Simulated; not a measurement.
# SiS2 (model structure): second-harmonic generation and kin

How strongly does SiS2 (model structure) double the frequency of light? The structure is a model built here, which may or may not match a known phase.

Method: DFT, PBE, plane-wave PAW, default files, scalar-relativistic, independent-particle optical response without local fields.

This is a report of a sequence of runs, with most program output left out.

## (1) Starting point

The cell holds 3 atoms: 2 S and 1 Si. Cell: a = 3.402 Å, b = 3.402 Å, c = 29.282 Å, α = 90.0°, β = 90.0°, γ = 90.0°. All Ge replaced by Si in a single layer of GeS2. Vacuum lies along c. The height across the vacuum is the one that the program set for its solve, not the one typed.

## (2) Relaxation

Spectra hang on bond lengths, so the cell is first brought to its minimum.

This step: DFT, PBE, plane-wave PAW, default files, scalar-relativistic, relaxation.

The input, input.yaml:

```yaml
crystal:
  lattice:
    - [3.40175097, 0.0, 0.0]
    - [0.0, 3.40175097, 0.0]
    - [0.0, 0.0, 18.80997154]
  atoms:
    - { symbol: S, position: [0.0, 0.0, 0.57286028] }
    - { symbol: S, position: [0.5, 0.5, 0.42713972] }
    - { symbol: Si, position: [0.0, 0.5, 0.5] }
  periodic: [true, true, false]
kpoints:
  mp_grid: { grid: [8, 8, 1] }
scf:
  occupations: { method: fermi_dirac, width: 0.05 }
hamiltonian:
  xc: pbe
  pseudopotentials: { kind: paw }
output:
  forces: true
  stress: true
relax:
  f_tol: 0.02
  max_steps: 50
  cell: {}
```

Command:

```bash
dft run input.yaml --threads 4 --pin off --max-ram 8192MiB --backend cpu --events-out ev --progress --plain --runs-dir out
```

It took 7.6 s on 4 threads of Intel Xeon Platinum 8259CL at 2.50GHz (Skylake/Cascade Lake), shared host; peak memory 0.57 GiB.

With the open boundary the program solves in a cell lengthened to 29.3 Å along the normal; volumes below are of that cell.

The steps of the relaxation:

```
step  energy less that of the first step (eV)  largest force component (eV/Å)  volume (Å³)
   1                                   0.0000                          0.3235       338.85
   2                                  -0.0076                          0.0429       338.22
   3                                  -0.0088                          0.0056       335.90
   4                                  -0.0089                          0.0003       335.34
  5*                                  -0.0088                          0.0003       335.34
```

Relaxation steps marked * repeat the geometry before them on a plane-wave basis chosen anew for their cell, so energy and pressure can jump there.

The run keeps the 8 symmetry operations that it works with, so distortions that break them were not tested.

```
cell as run  before  after  change
      a (Å)   3.402  3.384  -0.5 %
      b (Å)   3.402  3.384  -0.5 %
```

The atoms that moved most (Å, along periodic axes as changes of fractional coordinates times the final cell, across vacuum about the mean position):

```
atom     dx     dy      dz  length
  S1  0.000  0.000  -0.017   0.017
  S2  0.000  0.000   0.017   0.017
```

Final coordinates:

```
S Si
1.0
     3.38408    0.00000    0.00000
     0.00000    3.38408    0.00000
     0.00000    0.00000   29.28200
S Si
2 1
Direct
  0.00000 0.00000 0.36740
  0.50000 0.50000 0.27497
  0.00000 0.50000 0.32119
```

The relaxation ends with a largest force component of 3.5e-4 eV/Å.

## (3) Ground state and bands

The self-consistent density comes first; it also tells whether there is a gap, which decides the occupations and the need for a Drude term.

This step: DFT, PBE, plane-wave PAW, default files, scalar-relativistic, ground state.

The input, input.yaml:

```yaml
crystal:
  lattice:
    - [3.3840845497, 0.0, 0.0]
    - [0.0, 3.3840845497, 0.0]
    - [0.0, 0.0, 17.71]
  atoms:
    - { symbol: S, position: [0.0, 0.0, 0.5764100532] }
    - { symbol: S, position: [0.5, 0.5, 0.4235899468] }
    - { symbol: Si, position: [0.0, 0.5, 0.5] }
kpoints:
  mp_grid: { grid: [8, 8, 1] }
  band_path:
    path: [[0.5, 0.5, 0.0], [0.0, 0.0, 0.0], [0.0, 0.5, 0.0], [0.5, 0.5, 0.0]]
    npoints: 20
scf:
  occupations: { method: fermi_dirac, width: 0.05 }
  n_extra_bands: 7
hamiltonian:
  xc: pbe
  pseudopotentials: { kind: paw }
output:
  forces: true
  stress: true
  populations: true
  write_bands: true
  write_density: true
  write_potential: true
  elf: true
  volumetric_format: npy
```

Elapsed: 3 s, on 4 threads; peak memory 0.5 GiB; 11 s of CPU time.

This step gave:

```
free energy                  : -2441.6771 eV
Fermi energy                 : -1.408 eV
gap by band count            : 1.694 eV
electrons                    : 16
symmetry operations          : 8
gap on the path              : 1.694 eV
least direct gap on the path : 2.221 eV
```

There is a gap, 1.69 eV on the path.

## (4) Spectrum

With the density converged, the vertical transitions are summed over the zone.

This step: DFT, PBE, plane-wave PAW, default files, scalar-relativistic, independent-particle optical response without local fields.

input.yaml, the sections that differ from step 3:

```yaml
kpoints:
  mp_grid: { grid: [8, 8, 1] }
scf:
  occupations: { method: fixed }
output:
  optics:
    e_range: [0, 12]
    de: 0.05
    sigma: 0.1
    nscf_kmesh: { grid: [14, 14, 1] }
    bands: { spectra_wanted_up_to: 12 }
# crystal, hamiltonian: as in step 3
```

The job ended after 12 s (4 threads; peak memory 0.79 GiB; 45 s of CPU time).

Numbers from this step:

```
static polarisability along x                         : 2.242 Å
onset (0.5 % absorbance, or the direct gap if higher) : 3.984 eV
strongest absorbance peak                             : 5.405 eV
peak absorbance                                       : 29.57 %
least direct gap on the mesh                          : 2.221 eV
bands summed                                          : 37
spectra valid up to                                   : 16.65 eV
program's estimate of the k-sum error in Im epsilon   : 0.05 %
electrons in the f-sum                                : 13.01
```

The absorbance of the free sheet, E ∥ x or y by photon energy; read off at these points:

photon energy (eV), absorbance of the free sheet, E ∥ x or y (%) and a bar:
```
    2.000        0.0 
    2.250        0.0 
    2.500        0.3 
    2.750        0.2 
    3.000        0.2 
    3.250        0.1 
    3.500        0.1 
    3.750        0.2 
    4.000        0.6 #
    4.250        1.4 #
    4.500        1.3 #
    4.750        4.9 #####
    5.000        9.9 ##########
    5.250       19.7 ####################
    5.400       29.6 ##############################
    5.500       25.5 ##########################
    5.750       19.5 ####################
    6.000       14.9 ###############
    6.250       13.4 ##############
    6.500       10.9 ###########
    6.750        9.2 #########
    7.000        8.0 ########
    7.250        9.7 ##########
    7.500       11.8 ############
    7.750       14.6 ###############
    8.000       15.9 ################
    8.100       19.1 ###################
    8.250       16.4 #################
    8.500       14.8 ###############
    8.750       12.7 #############
    8.900       14.1 ##############
    9.000       13.8 ##############
    9.250       12.3 ############
    9.500       12.4 #############
    9.600       14.1 ##############
    9.750       12.7 #############
   10.000        8.1 ########
   10.250        7.0 #######
   10.500        7.5 ########
   10.750        9.4 ##########
   10.850        9.9 ##########
   11.000        8.8 #########
   11.250        6.8 #######
   11.500        6.0 ######
   11.750        6.6 #######
   12.000        7.0 #######
```

## (5) Second-order susceptibility

Perturbation theory gives the static χ(2) as a third derivative of the energy, with local fields and without empty bands; it vanishes with a centre of inversion.

This step: DFT, PBE, plane-wave PAW, default files, scalar-relativistic, static second-order response by perturbation theory.

input.yaml, the sections that differ from step 4:

```yaml
crystal:
  lattice:
    - [3.3840845497, 0.0, 0.0]
    - [0.0, 3.3840845497, 0.0]
    - [0.0, 0.0, 17.71]
  atoms:
    - { symbol: S, position: [0.0, 0.0, 0.5764100532] }
    - { symbol: S, position: [0.5, 0.5, 0.4235899468] }
    - { symbol: Si, position: [0.0, 0.5, 0.5] }
  periodic: [true, true, false]
dielectric:
  raman: true
# kpoints, scf, hamiltonian: as in step 4
# output: removed
```

The job ended after 1.9 min (4 threads; peak memory 1.9 GiB).

Read-outs, printed or worked out from the files:

```
largest chi(2) component at low energy : 1.115 nm pm/V
```

Static second-order susceptibility; symmetry ties some of these components together, cell value times cell height. Chi2, by row:

```
component  χ(2) (nm·pm/V)
      xxz           -1.12
      yyz            1.12
```

## (6) Summary of results

```
gap on the path                                                      : 1.69 eV
least direct gap on the path                                         : 2.22 eV
static polarisability along x                                        : 2.24 Å
onset (0.5 % absorbance, or the direct gap if higher)                : 3.98 eV
strongest absorbance peak                                            : 5.40 eV
peak absorbance                                                      : 29.6 %
largest chi(2) component at low energy (second-order susceptibility) : 1.12 nm pm/V
```

In words: The largest component at low energy is 1.12 nm pm/V. In the base spectrum excitons and phonon-assisted transitions are missing, and so are local fields; PBE gaps are as a rule too small, which pulls the onset down and the polarisability up. In the base run ε includes the program's bounded estimate of what the bands above those summed add. In the base run the cell is 17.7 Å high, and the in-plane polarisability is (ε − 1) times that height over 4π; a run in another cell uses its own height.

[Logs are printed without paths, hosts, clocks, repeated set-up lines and the standing remarks that a program may print on its own settings, such as how far it seeks lower states.]

[Hosts, paths, dates, database ids (printed as entryN), source tags and the programs' standing remarks are cut or masked in the printed files.]
